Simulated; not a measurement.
# VS2: which magnetic order is lowest, part 2 of 2

A self-consistent run ends on one state, which hangs on the start. Several orders of VS2 are therefore started and their energies compared.

Plane-wave spin-polarised DFT; first run at PBE with U = 3.2 eV on V d; each input names its own settings.

So far, largest site moment (μB): step 2 (run 1 (ferro +)) 1.25.

In doubt: couplings from runs with rigid moments are approximate, which bears on exchange couplings and what follows from them.

**3. Run 2 (antiferro q=(0,1/2,1/2) +−)**

Level of this step: PBE with U = 3.2 eV on V d; plane-wave spin-polarised DFT, collinear, default PAW files, self-consistent single point.

Wavevectors q are in fractions of the reciprocal vectors of the first cell as typed.

Opposed moments come next.

The shells start from the occupation matrices of the lowest run so far, in the hope that the orders share one orbital state.

The cell is doubled to 6 atoms to hold this order.

Contents of input.yaml:

```yaml
crystal:
  lattice:
    - [3.2696652275, 0.0, 0.0]
    - [-3.2696652276, 5.6632262978, 0.0]
    - [-1.6348326138, 2.8316131489, 5.93307177]
  atoms:
    - { symbol: V, position: [0.0, 0.0, 0.0], spin: 2.0 }
    - { symbol: V, position: [0.0, 0.5, 0.0], spin: -2.0 }
    - { symbol: S, position: [0.66666667, 0.786355, 0.76062333] }
    - { symbol: S, position: [0.66666667, 0.286355, 0.76062333] }
    - { symbol: S, position: [0.33333333, 0.213645, 0.23937667] }
    - { symbol: S, position: [0.33333333, 0.713645, 0.23937667] }
magnetization:
  spin_polarized: true
kpoints:
  mp_grid: { grid: [11, 11, 11] }
hamiltonian:
  xc: pbe
  hubbard:
    occupation_matrices:
      a0_more:
        matrix:
          - [0.2565, 0.0639, -0.0369, 0.0266, -0.046]
          - [0.0639, 0.5864, 0.0258, -0.0776, -0.0804]
          - [-0.0369, 0.0258, 0.6162, -0.17, -0.0776]
          - [0.0266, -0.0776, -0.17, 0.6692, 0.1884]
          - [-0.046, -0.0804, -0.0776, 0.1884, 0.4516]
      a0_less:
        matrix:
          - [0.1186, -0.0003, 0.0002, -0.0022, 0.0039]
          - [-0.0003, 0.2845, -0.0012, 0.0054, 0.1115]
          - [0.0002, -0.0012, 0.2831, 0.1178, 0.0054]
          - [-0.0022, 0.0054, 0.1178, 0.1857, -0.0064]
          - [0.0039, 0.1115, 0.0054, -0.0064, 0.1932]
    sites:
      - { site: 0, l: d, u_eff: 3.2, starting_ns: [{ spin: up, occupation_matrix: a0_more }, { spin: down, occupation_matrix: a0_less }] }
      - { site: 1, l: d, u_eff: 3.2, starting_ns: [{ spin: up, occupation_matrix: a0_less }, { spin: down, occupation_matrix: a0_more }] }
scf:
  occupations: { method: fermi_dirac, width: 0.1 }
  lower_state_search: "off"
checkpoint:
  write: ground.run
  compress: false
  write_wavefunctions: false
  write_every: 100000
```

Run with:

```
$ dft run input.yaml --threads 2 --pin off --max-ram 5120MiB --backend cpu --events-out ev --progress --plain --runs-dir out
```

Numbers of over 12 decimals in the logs are rounded to 6 here.

The program printed:

```text
Warning: crystal.symmetry: narrowed to the stabiliser of the occupation matrices — unitary ops 4 → 2, anti-unitary 4 → 2; lowered by the specified shells (site 0, l: d), (site 1, l: d); largest admitted image defect 2.2e-16, smallest excluded 3.8e-1 — at a splitting's scale: the group the occupation matrices' own texture admits
V: projections on atomic orbitals take those of the free atom [Ne] 3s2 3p6 3d3 4s2, of charge +0.00 (hamiltonian.pseudopotentials.projection_atoms); the dataset's partial waves leave at most 5.8e-7 of an orbital's norm unspanned inside its sphere
S: projections on atomic orbitals take those of the free atom [Ne] 3s2 3p4, of charge +0.00 (hamiltonian.pseudopotentials.projection_atoms); the dataset's partial waves leave at most 1.6e-7 of an orbital's norm unspanned inside its sphere
Engine: dft, aarch64-unknown-linux-gnu
Pseudopotentials: kind: paw
Pseudopotential: V, paw, valence charge 13, recommended cutoff 420 eV (normal), V.paw
Pseudopotential: S, paw, valence charge 6, recommended cutoff 420 eV (normal), S.paw
Functional definition: PBE
  parameter kappa = 0.804
  parameter beta = 0.066725
  exchange = pbe_x(kappa = kappa, mu = beta*pi^2/3)
  correlation = pbe_c(beta = beta)
Crystal: 6 atoms, lattice volume = 109.862 Å³
Basis set: ecut = 420 eV, 2147 PW (Γ)
Bands: 33, of which v1, the nominal top of the filled ones, is band 25 counted from 1 (24 counted from 0)
Symmetry: 2 space group operations
k-points: 666 of 1331
Non-local potential: V, projectors of the file, l = 0: 3, l = 1: 2, l = 2: 3, l = 3: 1
Non-local potential: S, projectors of the file, l = 0: 2, l = 1: 2, l = 2: 2
PAW form: soft (Blöchl's): semilocal exchange-correlation on the pseudo side does not see the compensation charge
PAW one-centre angular grid: V, 590 points (default); XC on 64 Gauss nodes
PAW one-centre angular grid: S, 110 points (default); XC on 64 Gauss nodes
Initial density: superposition of atomic densities (chi_scale 0.1, normalization cell, long waves kept (reshape's long-wave potential 0.05 eV rms))
Starting moments: Σ|m| = 4 μB on 2 of 6 sites
Initial wavefunctions: pseudopotential atomic-orbital guess
Functional: x = pbe(κ = 0.804, μ = 0.219515), c = pbe(β = 0.066725)
the translation (0, 0.5, 0) carries every atom to within crystal.symmetry.tolerance of an atom of its element with the starting moment reversed, but both spin channels are solved: the dense FFT box has an odd point count along it
SCF iter   1: F=—  HF=-9432.373074 eV  |F-HF|=—  |Δ(HF+E_count)|=         —  Δρ=3.62e-2 (↑3.61e-2 ↓3.62e-2)  dr2=5.50e0  dr2_m=7.70e-1  M=-0.000 μB ∫|m|=3.361 μB  β_m=0.30  ethr=3.10e-3  ⟨swp⟩=6.4  Hψ=189177  notcnv=0
preconditioner: auto → Kerker (q_TF=auto, 2.393 Å⁻¹)  [metal: Δε(μ)=0.001 eV  Ē_g=7.334 eV  σ=0.100 eV  W_gap=0.00  n_scr=22 (ndim 8)  ℏωp=20.7 eV  f_vac=0.002  D(μ)=2.34/eV (n_scr^D=10)]
[...]
SCF iter   6: F=—  HF=-9431.689992 eV  |F-HF|=—  |Δ(HF+E_count)|=   2.87e-2  Δρ=6.86e-3 (↑6.86e-3 ↓6.86e-3)  dr2=6.69e-3  dr2_m=4.49e-2  M=-0.000 μB ∫|m|=3.198 μB  β_m=1.00  ethr=5.77e-5  ⟨swp⟩=2.1  Hψ=78558  notcnv=0
SCF iter   7: F=—  HF=-9431.724761 eV  |F-HF|=—  |Δ(HF+E_count)|=   3.48e-2  Δρ=1.03e-3 (↑1.03e-3 ↓1.03e-3)  dr2=2.13e-3  dr2_m=6.19e-4  M=0.000 μB ∫|m|=3.203 μB  β_m=0.30  ethr=1.34e-5  ⟨swp⟩=2.0  Hψ=87561  notcnv=0
SCF iter   8: F=—  HF=-9431.732664 eV  |F-HF|=—  |Δ(HF+E_count)|=   7.90e-3  Δρ=9.69e-4 (↑9.69e-4 ↓9.68e-4)  dr2=4.05e-4  dr2_m=7.35e-4  M=-0.000 μB ∫|m|=3.189 μB  β_m=0.30  ethr=4.26e-6  ⟨swp⟩=2.0  Hψ=60564  notcnv=0
Mixer restart at iter 8: flushing history
spin-set hold released at iteration 8 (site moments contracting): the magnetisation degrees of freedom join the quasi-Newton model from the next iteration; the mixer history was flushed
SCF iter   9: F=—  HF=-9431.737432 eV  |F-HF|=—  |Δ(HF+E_count)|=   4.77e-3  Δρ=9.72e-4 (↑9.72e-4 ↓9.72e-4)  dr2=4.25e-4  dr2_m=7.17e-4  M=0.000 μB ∫|m|=3.183 μB  β_m=0.56  ethr=8.09e-7  ⟨swp⟩=2.6  Hψ=77887  notcnv=0
[...]
SCF iter  18: F=—  HF=-9431.776744 eV  |F-HF|=—  |Δ(HF+E_count)|=   2.63e-4  Δρ=6.19e-4 (↑6.14e-4 ↓6.19e-4)  dr2=1.15e-3  dr2_m=1.87e-4  M=-0.000 μB ∫|m|=3.345 μB  β_m=0.44  ethr=2.02e-7  ⟨swp⟩=3.4  Hψ=120991  notcnv=0  defer=49
SCF iter  19: F=—  HF=-9431.778321 eV  |F-HF|=—  |Δ(HF+E_count)|=   1.58e-3  Δρ=4.46e-4 (↑4.30e-4 ↓4.46e-4)  dr2=5.78e-4  dr2_m=9.74e-5  M=-0.000 μB ∫|m|=3.362 μB  β_m=0.56  ethr=2.02e-7  ⟨swp⟩=2.1  Hψ=81215  notcnv=0  defer=62
SCF iter  20: F=—  HF=-9431.779462 eV  |F-HF|=—  |Δ(HF+E_count)|=   1.14e-3  Δρ=1.04e-4 (↑1.04e-4 ↓9.88e-5)  dr2=1.79e-5  dr2_m=5.67e-6  M=-0.000 μB ∫|m|=3.381 μB  β_m=0.78  ethr=2.02e-7  ⟨swp⟩=3.0  Hψ=94907  notcnv=0  defer=65
SCF iter  21: F=—  HF=-9431.779477 eV  |F-HF|=—  |Δ(HF+E_count)|=   1.54e-5  Δρ=6.55e-5 (↑6.55e-5 ↓6.40e-5)  dr2=2.61e-6  dr2_m=2.53e-6  M=-0.000 μB ∫|m|=3.380 μB  β_m=0.89  ethr=3.58e-8  ⟨swp⟩=2.0  Hψ=77898  notcnv=0  defer=103
SCF iter  22: F=—  HF=-9431.779495 eV  |F-HF|=—  |Δ(HF+E_count)|=   1.76e-5  Δρ=1.02e-4 (↑6.93e-5 ↓1.02e-4)  dr2=1.64e-5  dr2_m=4.36e-6  M=-0.000 μB ∫|m|=3.372 μB  β_m=0.94  ethr=5.23e-9  ⟨swp⟩=3.1  Hψ=93534  notcnv=0  defer=113  recentre
SCF iter  23: F=—  HF=-9431.779515 eV  |F-HF|=—  |Δ(HF+E_count)|=   2.01e-5  Δρ=1.21e-4 (↑1.21e-4 ↓4.51e-5)  dr2=3.27e-5  dr2_m=2.79e-6  M=0.001 μB ∫|m|=3.376 μB  β_m=0.80  ethr=5.23e-9  ⟨swp⟩=2.0  Hψ=77987  notcnv=0  defer=117
SCF iter  24: F=—  HF=-9431.779528 eV  |F-HF|=—  |Δ(HF+E_count)|=   1.34e-5  Δρ=3.67e-5 (↑2.77e-5 ↓3.67e-5)  dr2=2.00e-6  dr2_m=4.40e-7  M=-0.000 μB ∫|m|=3.376 μB  β_m=0.85  ethr=5.23e-9  ⟨swp⟩=2.0  Hψ=78106  notcnv=0  defer=119
SCF iter  25: F=—  HF=-9431.779535 eV  |F-HF|=—  |Δ(HF+E_count)|=   7.02e-6  Δρ=1.78e-5 (↑1.78e-5 ↓1.77e-5)  dr2=9.14e-7  dr2_m=1.20e-7  M=-0.000 μB ∫|m|=3.375 μB  β_m=0.92  ethr=4.00e-9  ⟨swp⟩=2.0  Hψ=77581  notcnv=0  defer=120
SCF iter  26: F=—  HF=-9431.779537 eV  |F-HF|=—  |Δ(HF+E_count)|=   1.79e-6  Δρ=2.31e-5 (↑2.31e-5 ↓1.91e-5)  dr2=7.90e-7  dr2_m=2.79e-7  M=-0.000 μB ∫|m|=3.376 μB  β_m=0.96  ethr=1.83e-9  ⟨swp⟩=2.0  Hψ=78039  notcnv=0  defer=121
SCF iter  27: F=—  HF=-9431.779539 eV  |F-HF|=—  |Δ(HF+E_count)|=   1.32e-6  Δρ=7.54e-6 (↑6.98e-6 ↓7.54e-6)  dr2=1.41e-7  dr2_m=2.42e-8  M=0.000 μB ∫|m|=3.375 μB  β_m=0.98  ethr=1.58e-9  ⟨swp⟩=2.0  Hψ=75694  notcnv=0  defer=121
```

It took 4.9 min on 2 threads of Arm Neoverse V2, shared host; peak memory 3.6 GiB.

Residual by cycle:

cycle, log10 residual and a bar from the least value:
```
        1        0.7 ##############################
        3       -0.5 #########################
        6       -2.2 ##################
        8       -3.4 ##############
       10       -3.3 ##############
       13       -3.7 #############
       15       -4.0 ###########
       18       -2.9 ###############
       20       -4.7 ########
       22       -4.8 ########
       25       -6.0 ###
       27       -6.9
```

The run was cut off at its time limit.

After 27 cycles the residual stands at 1.4e-7.

**4. Run 3 (antiferro q=(0,1/2,0) +−)**

A self-consistent run from these starting moments shows which magnetic state they lead to.

The shells start from the occupation matrices of the lowest run so far, in the hope that the orders share one orbital state.

The cell is doubled to 6 atoms to hold this order.

input.yaml, the sections that differ from step 3:

```yaml
crystal:
  lattice:
    - [3.2696652275, 0.0, 0.0]
    - [-3.2696652276, 5.6632262978, 0.0]
    - [0.0, 0.0, 5.93307177]
  atoms:
    - { symbol: V, position: [0.0, 0.0, 0.0], spin: 2.0 }
    - { symbol: V, position: [0.0, 0.5, 0.0], spin: -2.0 }
    - { symbol: S, position: [0.66666667, 0.166666665, 0.76062333] }
    - { symbol: S, position: [0.66666667, 0.666666665, 0.76062333] }
    - { symbol: S, position: [0.33333333, 0.333333335, 0.23937667] }
    - { symbol: S, position: [0.33333333, 0.833333335, 0.23937667] }
kpoints:
  mp_grid: { grid: [12, 6, 6] }
# magnetization, hamiltonian, scf, checkpoint: as in step 3
```

The program printed:

```text
[...]
Crystal: 6 atoms, lattice volume = 109.862 Å³
Basis set: ecut = 420 eV, 2143 PW (Γ)
Bands: 33, of which v1, the nominal top of the filled ones, is band 25 counted from 1 (24 counted from 0)
Symmetry: 2 space group operations
k-points: 220 of 432
[...]
Starting moments: Σ|m| = 4 μB on 2 of 6 sites
[...]
--- Specified on-site occupations, and those of the state reported ---
  electrons in the specified blocks: 7.2900 specified, 7.3774 found
  site 0 (l=d) ↑: largest change of an orbital's occupation 0.3247; electrons 2.5799 specified, 2.6429 found; spectral distance 0.2120
  site 1 (l=d) ↓: largest change of an orbital's occupation 0.3247; electrons 2.5799 specified, 2.6429 found; spectral distance 0.2120
[...]
Occupation matrices written to <dir>
[key lines of the parts left out:]
SCF converged after 27 iterations
Magnetization: 0.0000 μB (25.0000 up, 25.0000 down)
Free energy (F): -9431.780739 eV
Fermi energy:    7.870067 eV
```

Wall time 95 s (2 threads); peak memory 1.5 GiB.

Site moment by atom:

```tsv
atom	site moment (μB)
V1	1.31
V2	-1.31
S3	-0.04
S4	0.04
S5	0.04
S6	-0.04
```

The run ends antiferromagnetic, with moments up to 1.31 μB, 8.69 meV an atom above the first run in free energy.

**5. Order 4, typed as antiferro q=(0,0,1/2) +−**

The shells start from the occupation matrices of the lowest run so far, in the hope that the orders share one orbital state.

This order needs a doubled cell of 6 atoms.

This run holds the same structure in another cell (b 6.539 → 3.270 Å, c 5.933 → 11.866 Å).

input.yaml, the sections that differ from step 4:

```yaml
crystal:
  lattice:
    - [3.2696652275, 0.0, 0.0]
    - [-1.6348326138, 2.8316131489, 0.0]
    - [0.0, 0.0, 11.86614354]
  atoms:
    - { symbol: V, position: [0.0, 0.0, 0.0], spin: 2.0 }
    - { symbol: V, position: [0.0, 0.0, 0.5], spin: -2.0 }
    - { symbol: S, position: [0.66666667, 0.33333333, 0.380311665] }
    - { symbol: S, position: [0.66666667, 0.33333333, 0.880311665] }
    - { symbol: S, position: [0.33333333, 0.66666667, 0.119688335] }
    - { symbol: S, position: [0.33333333, 0.66666667, 0.619688335] }
kpoints:
  mp_grid: { grid: [12, 12, 3] }
# magnetization, hamiltonian, scf, checkpoint: as in step 4
```

The program printed:

```text
[...]
Crystal: 6 atoms, lattice volume = 109.862 Å³
Basis set: ecut = 420 eV, 2163 PW (Γ)
Bands: 33, of which v1, the nominal top of the filled ones, is band 25 counted from 1 (24 counted from 0)
Symmetry: 2 space group operations
k-points: 218 of 432
[...]
Starting moments: Σ|m| = 4 μB on 2 of 6 sites
[...]
Free energy (F): -9431.829515 eV
[...]
Internal energy: -9431.779817 eV  (E = F + TS)
E sigma→0 (E₀):  -9431.804666 eV
Entropy (-TS):   -0.049698 eV (-8.283 meV/atom)
Fermi energy:    8.046798 eV
[...]
--- Specified on-site occupations, and those of the state reported ---
  electrons in the specified blocks: 7.2900 specified, 7.2884 found
[...]
Occupation matrices written to <dir>
[key lines of the parts left out:]
SCF converged after 17 iterations
Magnetization: 0.0000 μB (25.0000 up, 25.0000 down)
```

Wall time 31 s (2 threads); peak memory 1.3 GiB.

The run ends antiferromagnetic, with moments up to 1.24 μB, 0.563 meV an atom above the first run in free energy.

**6. The states side by side**

Lowest of the starts tried; no proof of the ground state. Ranking, by row:

```tsv
typed order	final state	order kept	energy over the lowest (meV an atom)	energy (meV a magnetic atom)	largest moment (μB)	net moment (μB a cell)	atoms
ferro +	ferromagnetic	yes	0	0	1.245	1.081	3
antiferro q=(0,0,1/2) +-	antiferromagnetic	yes	0.563	1.688	1.242	0	6
antiferro q=(0,1/2,0) +-	antiferromagnetic	yes	8.692	26.08	1.312	0	6
```

**7. Check by the couplings**

Couplings from a run on the lowest state (rigid moments), the nearest shells, then any above a tenth of the largest J:

```tsv
pair	distance (Å)	mean J (meV)	range within the shell (meV)
V–V	3.27	3.00	4.7
V–V	5.66	1.17	2.2
V–V	5.93	0.0203	0
V–V	6.54	0.848	0.79
V–V	6.77	0.0366	0.020
V–V	8.20	-0.00743	0.026
V–V	8.65	0.221	0.12
V–V	8.83	0.00536	0.019
```

With E = −Σ J e·e over ordered pairs, summed pair by pair out to 11.79 Å, the orders cost (meV a magnetic atom):

```tsv
typed order	self-consistent	from the couplings
ferro +	0.0	0.0
antiferro q=(0,0,1/2) +-	1.7	0.7
antiferro q=(0,1/2,0) +-	26.1	43.6
```

**8. Results**

* lowest state found: ferromagnetic (typed ferro +)
* largest site moment in that state: 1.25 μB
* net moment a cell in that state: 1.08 μB
* next state: antiferromagnetic, 1.69 meV a magnetic atom higher

What this shows: Of the runs that finished, the ferromagnetic state from the start «ferro +» lies lowest, with moments up to 1.25 μB, 1.7 meV a magnetic atom below the next, an antiferromagnetic state. The two lowest states lie so close that the mesh, the functional or spin–orbit coupling could swap them. The moments on V change by no more than 6 % between the orders, so they keep their size. The couplings rank the orders as the self-consistent runs do; the largest miss is 17.5 meV, on an order at 26.1 meV. Not in the ranking, since the run did not finish: «antiferro q=(0,1/2,1/2) +−».

**Limits.** Only free energies at a smearing of 0.1 eV are compared; with states at the Fermi level the differences shift at zero width. Only 3 distinct end states were reached, which is no proof of the ground state: further patterns and wavevectors are not in the ranking. The cell is a computed entry of a database, at its computed volume; whether it is the phase that this substance takes at low temperature was not checked, so the results belong to this structure alone. This state has no gap, for one spin at least. Whether the real crystal is a metal was not checked: correlation or a distortion that this level or cell lacks can open a gap in such compounds, and a U can create order in a metal.

[Logs and program files are shortened in this print: banners, set-up blocks, solver, clock and traceback lines can be left out without a mark of their own.]

[Logs are printed without paths, hosts, clocks, repeated set-up lines and the standing remarks that a program may print on its own settings, such as how far it seeks lower states.]

[Hosts, paths, dates, database ids (printed as entryN), source tags and the programs' standing remarks are cut or masked in the printed files.]

[Where a cell is said to come from a database of computed structures, the database is the Materials Project.]
